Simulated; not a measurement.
# SiO2 (Ima2): the gap under strain at three levels, part 3 of 5

Aim: how the gap of SiO2 (Ima2) follows strain, by a semilocal functional, a hybrid and G0W0.

A semilocal functional, HSE06 and G0W0, plane waves, PAW. Known limits of the many-body steps: not at the basis limit.

So far. Step 8 (Hydrostatic +3.0 %: G0W0): The gap on the mesh goes from 5.54 eV to 8.79 eV, a correction of +3.26 eV. Between the two edge states, bare exchange in place of the xc potential would open the gap by 10.01 eV, and correlation takes back 6.75 eV. Step 9 (Hydrostatic +3.0 %: HSE06): The gap stands +1.80 eV against LDA.

## (11) Hydrostatic +0.5 %: LDA

Level of this step: DFT, LDA, plane waves, PAW; PAW set soft_1.

Input file input.yaml:

```yaml
crystal:
  lattice:
    - [-5.1340425, 3.99884475, 2.49064125]
    - [5.1340425, -3.99884475, 2.49064125]
    - [5.1340425, 3.99884475, -2.49064125]
  atoms:
    - { symbol: Si, position: [0.8594033971, 0.604689482, 0.4626060668] }
    - { symbol: Si, position: [0.1420834153, 0.3967973303, 0.5373939332] }
    - { symbol: Si, position: [0.8594033971, 0.8967973303, 0.754713915] }
    - { symbol: Si, position: [0.1420834153, 0.104689482, 0.245286085] }
    - { symbol: O, position: [0.8943022187, 0.7774424198, 0.2824316395] }
    - { symbol: O, position: [0.4950107803, 0.6118705792, 0.7175683605] }
    - { symbol: O, position: [0.8943022187, 0.1118705792, 0.6168597989] }
    - { symbol: O, position: [0.4950107803, 0.2774424198, 0.3831402011] }
    - { symbol: O, position: [0.9701226747, 0.789513919, 0.6806087557] }
    - { symbol: O, position: [0.1089051633, 0.289513919, 0.3193912443] }
    - { symbol: O, position: [0.0751062698, 0.5751062698, 0.5] }
    - { symbol: O, position: [0.0751062698, 0.0751062698, 0.0] }
kpoints:
  mp_grid: { grid: [6, 6, 6] }
  band_path:
    path:
      - [0.0, 0.0, 0.0]
      - [0.5, -0.5, -0.5]
      - [0.59833332, -0.59833332, -0.40166668]
      - [0.40166668, -0.40166668, 0.40166668]
      - [-0.30883604, -0.30883604, 0.30883604]
      - [0.30883604, -0.69116396, -0.30883604]
      - [0.0, -0.5, 0.0]
      - [0.25, -0.75, 0.25]
      - [0.0, -0.5, 0.5]
    npoints: 1
hamiltonian:
  xc: lda
  pseudopotentials: { kind: paw, paw: { folder: soft_1 }, xc_functional: pbe }
scf:
  occupations: { method: fermi_dirac, width: 0.02 }
  n_extra_bands: 8
output:
  eigenvalues: true
  forces: true
  stress: true
  write_density: true
  write_potential: true
  elf: true
  volumetric_format: npy
```

Run with:

```sh
dft run input.yaml --threads 2 --pin off --max-ram 73728MiB --backend cuda --events-out ev --progress --plain --runs-dir out --devices 1 --max-vram 13GiB
```

Numbers of over 12 decimals in the logs are rounded to 6 here.

What it wrote:

```text
[...]
GPUs: using 1 of 1 available (devices: 1).
[...]
GPU FFT provider: cuFFT
GPU libraries: cuBLAS 13.8.2, cuFFT 12.4.0, cuSOLVER 12.3.4
Crystal: 12 atoms, lattice volume = 204.534 Å³
Basis set: ecut = 420 eV, 4001 PW (Γ)
Bands: 40, of which v1, the nominal top of the filled ones, is band 32 counted from 1 (31 counted from 0)
Symmetry: 4 space group operations
[...]
k-point 0: bands = [... 28 lower, -1.3406, -1.0376, -0.9392, -0.8343, 5.1897, 8.5091, 8.6180, 8.8352, ... 4 higher]
  k-point 1: bands = [... 28 lower, -1.3560, -1.0366, -0.9329, -0.7798, 5.3563, 8.1365, 8.6022, 8.7299, ... 4 higher]
  k-point 2: bands = [... 28 lower, -1.2060, -1.0313, -0.9067, -0.7053, 5.8034, 7.3666, 8.5609, 8.6871, ... 4 higher]
  k-point 45: bands = [... 28 lower, -1.2499, -0.9883, -0.6364, -0.5693, 7.0647, 7.1118, 7.7986, 7.8684, ... 4 higher]
[key lines of the parts left out:]
SCF converged after 10 iterations
Free energy (F): -6890.608613 eV
Fermi energy:    2.351812 eV
P = ⅓ Tr σ = 0.1110 GPa (1.110 kbar)
```

Wall time 11 s (1 × NVIDIA H100 80GB HBM3 (shared by 6 runs) with 2 threads of AMD EPYC 7R13 (Zen 3), shared host); peak memory 1.1 GiB; 13 s of CPU time.

Numbers from this step:

```yaml
pressure: 0.1110 GPa
gap: 5.721 eV
valence_top_at: k = (0.000, -0.500, 0.500)
conduction_bottom_at: Γ
least_direct_gap: 6.024 eV
```

The gap is indirect, with the least direct gap 0.30 eV higher.

## (12) Hydrostatic +0.5 %: G0W0

This step: G0W0 on LDA, plane waves, PAW; PAW set soft_1.

input.yaml, the sections that differ from step 11:

```yaml
kpoints:
  mp_grid: { grid: [4, 4, 4] }
scf:
  occupations: { method: fixed }
gw:
  n_empty_bands: 757
  ecut_chi: 140
  qp_bands: [v4, c4]
  qp_kpoints: band_edges
  screening: { model: contour_deformation }
# crystal, hamiltonian: as in step 11
# output: removed
```

What it wrote:

```text
GPUs: using 1 of 1 available (devices: 1).
[...]
GPU FFT provider: cuFFT
GPU libraries: cuBLAS 13.8.2, cuFFT 12.4.0, cuSOLVER 12.3.4
Crystal: 12 atoms, lattice volume = 204.534 Å³
Basis set: ecut = 420 eV, 4001 PW (Γ)
Bands: 44, of which v1, the nominal top of the filled ones, is band 32 counted from 1 (31 counted from 0)
Symmetry: 4 space group operations
[...]
k-points: 18 of 64 (time reversal used)
[...]
0    36      8.8353    -8.0488    -3.6970   -13.8134  0.8574    10.9320    10.9029  root
[...]
17    33      7.0648    -6.3223    -2.9855   -10.8998  0.8729     8.6711     8.6568  root
    17    34      7.1118    -7.1848    -3.2255   -12.1555  0.8684     8.8748     8.8570  root
    17    35      7.7988    -4.9248    -2.7128    -9.0388  0.8822     9.2108     9.1999  root
    17    36      7.8684    -7.0606    -3.2537   -12.1338  0.8656     9.7083     9.6879  root
[key lines of the parts left out:]
SCF converged after 10 iterations
Free energy (F): -6890.608800 eV
Fermi energy:    -0.531734 eV
```

The job ended after 2.4 min (1 × NVIDIA H100 80GB HBM3 (shared by 6 runs) with 2 threads; peak memory 3.9 GiB).

This step gave:

```
bands summed                                 : 789
RPA ε∞ on this mesh (eigenvalues)            : 1.930, 1.998, 2.013
plane waves in the screening matrix          : 763
G0W0 gap on the mesh                         : 8.956 eV
k of the valence top                         : 0, -0.5, -0.5
k of the conduction bottom                   : 0, 0, 0
starting gap on the mesh                     : 5.722 eV
least direct G0W0 gap on the computed points : 9.302 eV
```

The gap on the mesh goes from 5.72 eV to 8.96 eV, a correction of +3.23 eV. Between the two edge states, bare exchange in place of the xc potential would open the gap by 10.08 eV, and correlation takes back 6.84 eV.

## (13) Hydrostatic +0.5 %: HSE06

This step: DFT, HSE06, plane waves, PAW; PAW set soft_1.

Changes to input.yaml since step 12:

```diff
@@ -20,12 +20,25 @@
   mp_grid: { grid: [4, 4, 4] }
+  band_path:
+    path:
+      - [0.0, 0.0, 0.0]
+      - [0.5, -0.5, -0.5]
+      - [0.59833332, -0.59833332, -0.40166668]
+      - [0.40166668, -0.40166668, 0.40166668]
+      - [-0.30883604, -0.30883604, 0.30883604]
+      - [0.30883604, -0.69116396, -0.30883604]
+      - [0.0, -0.5, 0.0]
+      - [0.25, -0.75, 0.25]
+      - [0.0, -0.5, 0.5]
+    npoints: 1
 hamiltonian:
-  xc: lda
-  pseudopotentials: { kind: paw, paw: { folder: soft_1 }, xc_functional: pbe }
+  xc: hse06
+  pseudopotentials: { kind: paw, paw: { folder: soft_1 } }
 scf:
   occupations: { method: fixed }
-gw:
-  n_empty_bands: 757
-  ecut_chi: 140
-  qp_bands: [v4, c4]
-  qp_kpoints: band_edges
-  screening: { model: contour_deformation }
+  n_extra_bands: 8
+output:
+  eigenvalues: true
+  write_density: true
+  write_potential: true
+  elf: true
+  volumetric_format: npy
```

What it wrote:

```text
[...]
GPUs: using 1 of 1 available (devices: 1).
[...]
GPU FFT provider: cuFFT
GPU libraries: cuBLAS 13.8.2, cuFFT 12.4.0, cuSOLVER 12.3.4
Crystal: 12 atoms, lattice volume = 204.534 Å³
Basis set: ecut = 420 eV, 4001 PW (Γ)
Bands: 40, of which v1, the nominal top of the filled ones, is band 32 counted from 1 (31 counted from 0)
Symmetry: 4 space group operations
[...]
k-points: 18 of 64 (time reversal used)
[...]
Fermi energy:    -1.535939 eV
[...]
--- Band table (eV; the first three rows and the last of 18) ---
  k-point 0: bands = [... 28 lower, -2.3891, -2.0547, -1.9534, -1.8471, 6.0237, 9.5352, 9.5636, 9.9439, ... 4 higher]
  k-point 1: bands = [... 28 lower, -2.3251, -2.0527, -1.9356, -1.7456, 6.3996, 8.6009, 9.7448, 9.8150, ... 4 higher]
  k-point 2: bands = [... 28 lower, -2.1326, -2.0844, -1.8745, -1.6898, 7.2581, 7.4763, 9.7307, 9.9258, ... 4 higher]
  k-point 17: bands = [... 28 lower, -2.2877, -2.0159, -1.6385, -1.5728, 7.8602, 8.1236, 8.6803, 8.8804, ... 4 higher]
[key lines of the parts left out:]
Free energy (F): -7097.631034 eV
```

Wall time 52 s (1 × NVIDIA H100 80GB HBM3 (shared by 6 runs) with 2 threads); peak memory 1.7 GiB.

Numbers from this step:

* gap: 7.560 eV
* valence top at: k = (0.000, -0.500, 0.500)
* conduction bottom at: Γ
* least direct gap: 7.871 eV

The gap stands +1.84 eV against LDA.

## (14) Uniaxial along z -1.5 %: relaxing the ions

This step: DFT, LDA, plane waves, PAW; PAW set soft_1.

The cell differs from the one that the last finished run ended in (a 6.968 → 6.920 Å, b 6.968 → 6.920 Å, c 6.968 → 6.920 Å, α 85.1 → 84.8°, γ 138.1 → 138.7°).

Input file input.yaml:

```yaml
crystal:
  lattice:
    - [-5.1085, 3.97895, 2.44107625]
    - [5.1085, -3.97895, 2.44107625]
    - [5.1085, 3.97895, -2.44107625]
  atoms:
    - { symbol: Si, position: [0.8589546134, 0.6041588463, 0.4621608046] }
    - { symbol: Si, position: [0.1419980417, 0.3967938088, 0.5378391954] }
    - { symbol: Si, position: [0.8589546134, 0.8967938088, 0.7547957671] }
    - { symbol: Si, position: [0.1419980417, 0.1041588463, 0.2452042329] }
    - { symbol: O, position: [0.8877957238, 0.77364206, 0.2791490745] }
    - { symbol: O, position: [0.4944929855, 0.6086466493, 0.7208509255] }
    - { symbol: O, position: [0.8877957238, 0.1086466493, 0.6141536637] }
    - { symbol: O, position: [0.4944929855, 0.27364206, 0.3858463363] }
    - { symbol: O, position: [0.9730043236, 0.7919617673, 0.6810425562] }
    - { symbol: O, position: [0.1109192111, 0.2919617673, 0.3189574438] }
    - { symbol: O, position: [0.0802168683, 0.5802168683, 0.5] }
    - { symbol: O, position: [0.0802168683, 0.0802168683, 0.0] }
kpoints:
  mp_grid: { grid: [6, 6, 6] }
hamiltonian:
  xc: lda
  pseudopotentials: { kind: paw, paw: { folder: soft_1 }, xc_functional: pbe }
scf:
  occupations: { method: fermi_dirac, width: 0.02 }
relax:
  f_tol: 0.01
output:
  write_density: true
  write_potential: true
  elf: true
  volumetric_format: npy
```

What it wrote:

```text
GPUs: using 1 of 1 available (devices: 1).
[...]
GPU FFT provider: cuFFT
GPU libraries: cuBLAS 13.8.2, cuFFT 12.4.0, cuSOLVER 12.3.4
Crystal: 12 atoms, lattice volume = 198.474 Å³
Basis set: ecut = 420 eV, 3897 PW (Γ)
Bands: 44, of which v1, the nominal top of the filled ones, is band 32 counted from 1 (31 counted from 0)
Symmetry: 4 space group operations
[...]
k-points: 46 of 216 (time reversal used)
[...]
- { symbol: O, position: [0.879358, 0.768467, 0.276162] }
    - { symbol: O, position: [0.492305, 0.603197, 0.723838] }
    - { symbol: O, position: [0.879358, 0.103197, 0.610892] }
    - { symbol: O, position: [0.492305, 0.268467, 0.389108] }
    - { symbol: O, position: [0.977695, 0.796252, 0.681442] }
    - { symbol: O, position: [0.114810, 0.296252, 0.318558] }
    - { symbol: O, position: [0.085696, 0.585696, 0.500000] }
    - { symbol: O, position: [0.085696, 0.085696, 1.5749429661891248e-18] }
[key lines of the parts left out:]
SCF converged after 2 iterations
Free energy (F): -6890.583285 eV
Fermi energy:    2.571284 eV
```

Run time: 14 s. Hardware: 1 × NVIDIA H100 80GB HBM3 (shared by 6 runs) with 2 threads; peak memory 1.1 GiB; 20 s of CPU time.

Step by step:

```
step  energy less that of the first step (eV)  largest force component (eV/Å)
   1                                   0.0000                          0.5249
   2                                  -0.0180                          0.3520
   3                                  -0.0369                          0.0971
   4                                  -0.0397                          0.0098
   5                                  -0.0397                          0.0098
```

The run keeps the 4 symmetry operations that it works with, so distortions that break them were not tested.

The atoms that moved most (Å):

```
atom      dx      dy      dz  length
  O5   0.001  -0.025  -0.026   0.036
  O7  -0.001  -0.025  -0.026   0.036
  O8   0.001   0.025  -0.026   0.036
  O6  -0.001   0.025  -0.026   0.036
 O11   0.000   0.000   0.027   0.027
 O12   0.000   0.000   0.027   0.027
  O9   0.000   0.003   0.021   0.021
 O10   0.000  -0.003   0.021   0.021
```

## (15) Uniaxial along z -1.5 %: LDA

Input file input.yaml:

```yaml
crystal:
  lattice:
    - [-5.1085, 3.97895, 2.44107625]
    - [5.1085, -3.97895, 2.44107625]
    - [5.1085, 3.97895, -2.44107625]
  atoms:
    - { symbol: Si, position: [0.8601395655, 0.6046455876, 0.462976727] }
    - { symbol: Si, position: [0.1416688606, 0.3971628385, 0.537023273] }
    - { symbol: Si, position: [0.8601395655, 0.8971628385, 0.755493978] }
    - { symbol: Si, position: [0.1416688606, 0.1046455876, 0.244506022] }
    - { symbol: O, position: [0.8793583652, 0.7684668153, 0.2761616281] }
    - { symbol: O, position: [0.4923051872, 0.603196737, 0.7238383719] }
    - { symbol: O, position: [0.8793583652, 0.103196737, 0.6108915498] }
    - { symbol: O, position: [0.4923051872, 0.2684668153, 0.3891084502] }
    - { symbol: O, position: [0.9776946464, 0.7962523547, 0.6814422917] }
    - { symbol: O, position: [0.114810063, 0.2962523547, 0.3185577083] }
    - { symbol: O, position: [0.0856956669, 0.5856956669, 0.5] }
    - { symbol: O, position: [0.0856956669, 0.0856956669, 0.0] }
kpoints:
  mp_grid: { grid: [6, 6, 6] }
  band_path:
    path:
      - [0.0, 0.0, 0.0]
      - [0.5, -0.5, -0.5]
      - [0.59833332, -0.59833332, -0.40166668]
      - [0.40166668, -0.40166668, 0.40166668]
      - [-0.30883604, -0.30883604, 0.30883604]
      - [0.30883604, -0.69116396, -0.30883604]
      - [0.0, -0.5, 0.0]
      - [0.25, -0.75, 0.25]
      - [0.0, -0.5, 0.5]
    npoints: 1
hamiltonian:
  xc: lda
  pseudopotentials: { kind: paw, paw: { folder: soft_1 }, xc_functional: pbe }
scf:
  occupations: { method: fermi_dirac, width: 0.02 }
  n_extra_bands: 8
output:
  eigenvalues: true
  forces: true
  stress: true
```

What it wrote:

```text
[...]
GPUs: using 1 of 1 available (devices: 1).
[...]
GPU FFT provider: cuFFT
GPU libraries: cuBLAS 13.8.2, cuFFT 12.4.0, cuSOLVER 12.3.4
Crystal: 12 atoms, lattice volume = 198.474 Å³
Basis set: ecut = 420 eV, 3897 PW (Γ)
Bands: 40, of which v1, the nominal top of the filled ones, is band 32 counted from 1 (31 counted from 0)
Symmetry: 4 space group operations
[...]
k-point 0: bands = [... 28 lower, -1.1275, -0.9400, -0.7155, -0.6396, 5.4339, 8.8364, 8.9106, 9.0660, ... 4 higher]
  k-point 1: bands = [... 28 lower, -1.1497, -0.9098, -0.7200, -0.5976, 5.6048, 8.4190, 8.8790, 8.9495, ... 4 higher]
  k-point 2: bands = [... 28 lower, -1.0797, -0.8807, -0.7035, -0.5364, 6.0634, 7.6384, 8.8159, 8.9131, ... 4 higher]
  k-point 45: bands = [... 28 lower, -1.2082, -0.8184, -0.4444, -0.4198, 7.3546, 7.3848, 8.0539, 8.1903, ... 4 higher]
[key lines of the parts left out:]
SCF converged after 10 iterations
Free energy (F): -6890.583285 eV
Fermi energy:    2.571131 eV
P = ⅓ Tr σ = 0.8317 GPa (8.317 kbar)
```

Wall time 7.6 s (1 × NVIDIA H100 80GB HBM3 (shared by 6 runs) with 2 threads); peak memory 0.97 GiB.

This step gave:

| Property | Result |
| --- | --- |
| pressure | 0.8317 GPa |
| gap | 5.765 eV |
| valence top at | k = (0.000, -0.500, 0.500) |
| conduction bottom at | Γ |
| least direct gap | 6.073 eV |

The gap is indirect, with the least direct gap 0.31 eV higher.

## (16) Uniaxial along z -1.5 %: G0W0

This step: G0W0 on LDA, plane waves, PAW; PAW set soft_1.

input.yaml, the sections that differ from step 15:

```yaml
kpoints:
  mp_grid: { grid: [4, 4, 4] }
scf:
  occupations: { method: fixed }
gw:
  n_empty_bands: 757
  ecut_chi: 140
  qp_bands: [v4, c4]
  qp_kpoints: band_edges
  screening: { model: contour_deformation }
# crystal, hamiltonian: as in step 15
# output: removed
```

What it wrote:

```text
GPUs: using 1 of 1 available (devices: 1).
[...]
GPU FFT provider: cuFFT
GPU libraries: cuBLAS 13.8.2, cuFFT 12.4.0, cuSOLVER 12.3.4
Crystal: 12 atoms, lattice volume = 198.474 Å³
Basis set: ecut = 420 eV, 3897 PW (Γ)
Bands: 44, of which v1, the nominal top of the filled ones, is band 32 counted from 1 (31 counted from 0)
Symmetry: 4 space group operations
[...]
k-points: 18 of 64 (time reversal used)
[...]
0    36      9.0660    -6.5123    -3.9393   -12.5246  0.8608    11.1676    11.1391  root
[...]
17    33      7.3547    -6.3990    -3.0059   -10.9836  0.8724     8.9474     8.9335  root
    17    34      7.3848    -7.4088    -3.2925   -12.4589  0.8666     9.1604     9.1424  root
    17    35      8.0540    -5.1062    -2.7900    -9.3180  0.8802     9.4870     9.4757  root
    17    36      8.1903    -7.2969    -3.3204   -12.4509  0.8637    10.0447    10.0239  root
[key lines of the parts left out:]
SCF converged after 10 iterations
Free energy (F): -6890.583482 eV
Fermi energy:    -0.331580 eV
```

Run time: 2.5 min. Hardware: 1 × NVIDIA H100 80GB HBM3 (shared by 6 runs) with 2 threads; peak memory 3.8 GiB; 4.2 min of CPU time.

This step gave:

```yaml
bands_summed: 789
rpa_eps_infinity_on_this_mesh_eigenvalues: 1.959, 2.023, 2.040
plane_waves_in_the_screening_matrix: 763
g0w0_gap_on_the_mesh: 8.990 eV
k_of_the_valence_top: 0, -0.5, -0.5
k_of_the_conduction_bottom: 0, 0, 0
starting_gap_on_the_mesh: 5.765 eV
least_direct_g0w0_gap_on_the_computed_points: 9.342 eV
```

The gap on the mesh goes from 5.77 eV to 8.99 eV, a correction of +3.22 eV. Between the two edge states, bare exchange in place of the xc potential would open the gap by 10.12 eV, and correlation takes back 6.90 eV.

## (17) Uniaxial along z -1.5 %: HSE06

This step: DFT, HSE06, plane waves, PAW; PAW set soft_1.

Changes to input.yaml since step 16:

```diff
@@ -20,12 +20,25 @@
   mp_grid: { grid: [4, 4, 4] }
+  band_path:
+    path:
+      - [0.0, 0.0, 0.0]
+      - [0.5, -0.5, -0.5]
+      - [0.59833332, -0.59833332, -0.40166668]
+      - [0.40166668, -0.40166668, 0.40166668]
+      - [-0.30883604, -0.30883604, 0.30883604]
+      - [0.30883604, -0.69116396, -0.30883604]
+      - [0.0, -0.5, 0.0]
+      - [0.25, -0.75, 0.25]
+      - [0.0, -0.5, 0.5]
+    npoints: 1
 hamiltonian:
-  xc: lda
-  pseudopotentials: { kind: paw, paw: { folder: soft_1 }, xc_functional: pbe }
+  xc: hse06
+  pseudopotentials: { kind: paw, paw: { folder: soft_1 } }
 scf:
   occupations: { method: fixed }
-gw:
-  n_empty_bands: 757
-  ecut_chi: 140
-  qp_bands: [v4, c4]
-  qp_kpoints: band_edges
-  screening: { model: contour_deformation }
+  n_extra_bands: 8
+output:
+  eigenvalues: true
+  write_density: true
+  write_potential: true
+  elf: true
+  volumetric_format: npy
```

What it wrote:

```text
[...]
GPUs: using 1 of 1 available (devices: 1).
[...]
GPU FFT provider: cuFFT
GPU libraries: cuBLAS 13.8.2, cuFFT 12.4.0, cuSOLVER 12.3.4
Crystal: 12 atoms, lattice volume = 198.474 Å³
Basis set: ecut = 420 eV, 3897 PW (Γ)
Bands: 40, of which v1, the nominal top of the filled ones, is band 32 counted from 1 (31 counted from 0)
Symmetry: 4 space group operations
[...]
k-points: 18 of 64 (time reversal used)
[...]
Fermi energy:    -1.337416 eV
[...]
--- Band table (eV; the first three rows and the last of 18) ---
  k-point 0: bands = [... 28 lower, -2.1776, -1.9595, -1.7339, -1.6535, 6.2801, 9.8302, 9.9075, 10.2883, ... 4 higher]
  k-point 1: bands = [... 28 lower, -2.1865, -1.9103, -1.7327, -1.5731, 6.6654, 8.8925, 10.0464, 10.0880, ... 4 higher]
  k-point 2: bands = [... 28 lower, -1.9811, -1.9783, -1.6754, -1.5239, 7.5493, 7.7499, 9.9940, 10.1484, ... 4 higher]
  k-point 17: bands = [... 28 lower, -2.2575, -1.8504, -1.4497, -1.4240, 8.1482, 8.4147, 8.9686, 9.2262, ... 4 higher]
[key lines of the parts left out:]
Free energy (F): -7097.566712 eV
```

Run time: 46 s. Hardware: 1 × NVIDIA H100 80GB HBM3 (shared by 6 runs) with 2 threads; peak memory 1.7 GiB.

Numbers from this step:

| Property | Result |
| --- | --- |
| gap | 7.617 eV |
| valence top at | k = (0.000, -0.500, 0.500) |
| conduction bottom at | Γ |
| least direct gap | 7.934 eV |

The gap stands +1.85 eV against LDA.

[end of part 3 of 5]

[Paths, hosts, dates, memory and timing lines, banners, echoed tables and standing remarks are left out of the program output.]

[Logs are printed without paths, hosts, clocks, repeated set-up lines and the standing remarks that a program may print on its own settings, such as how far it seeks lower states.]

[Runs of the session that timed out or met a known fault of the program may be left out.]

[Cells called generated may have been cut or substituted from an entry of the Crystallography Open Database or the Materials Project.]

[Hosts, paths, dates, database ids (printed as entryN), source tags and the programs' standing remarks are cut or masked in the printed files.]
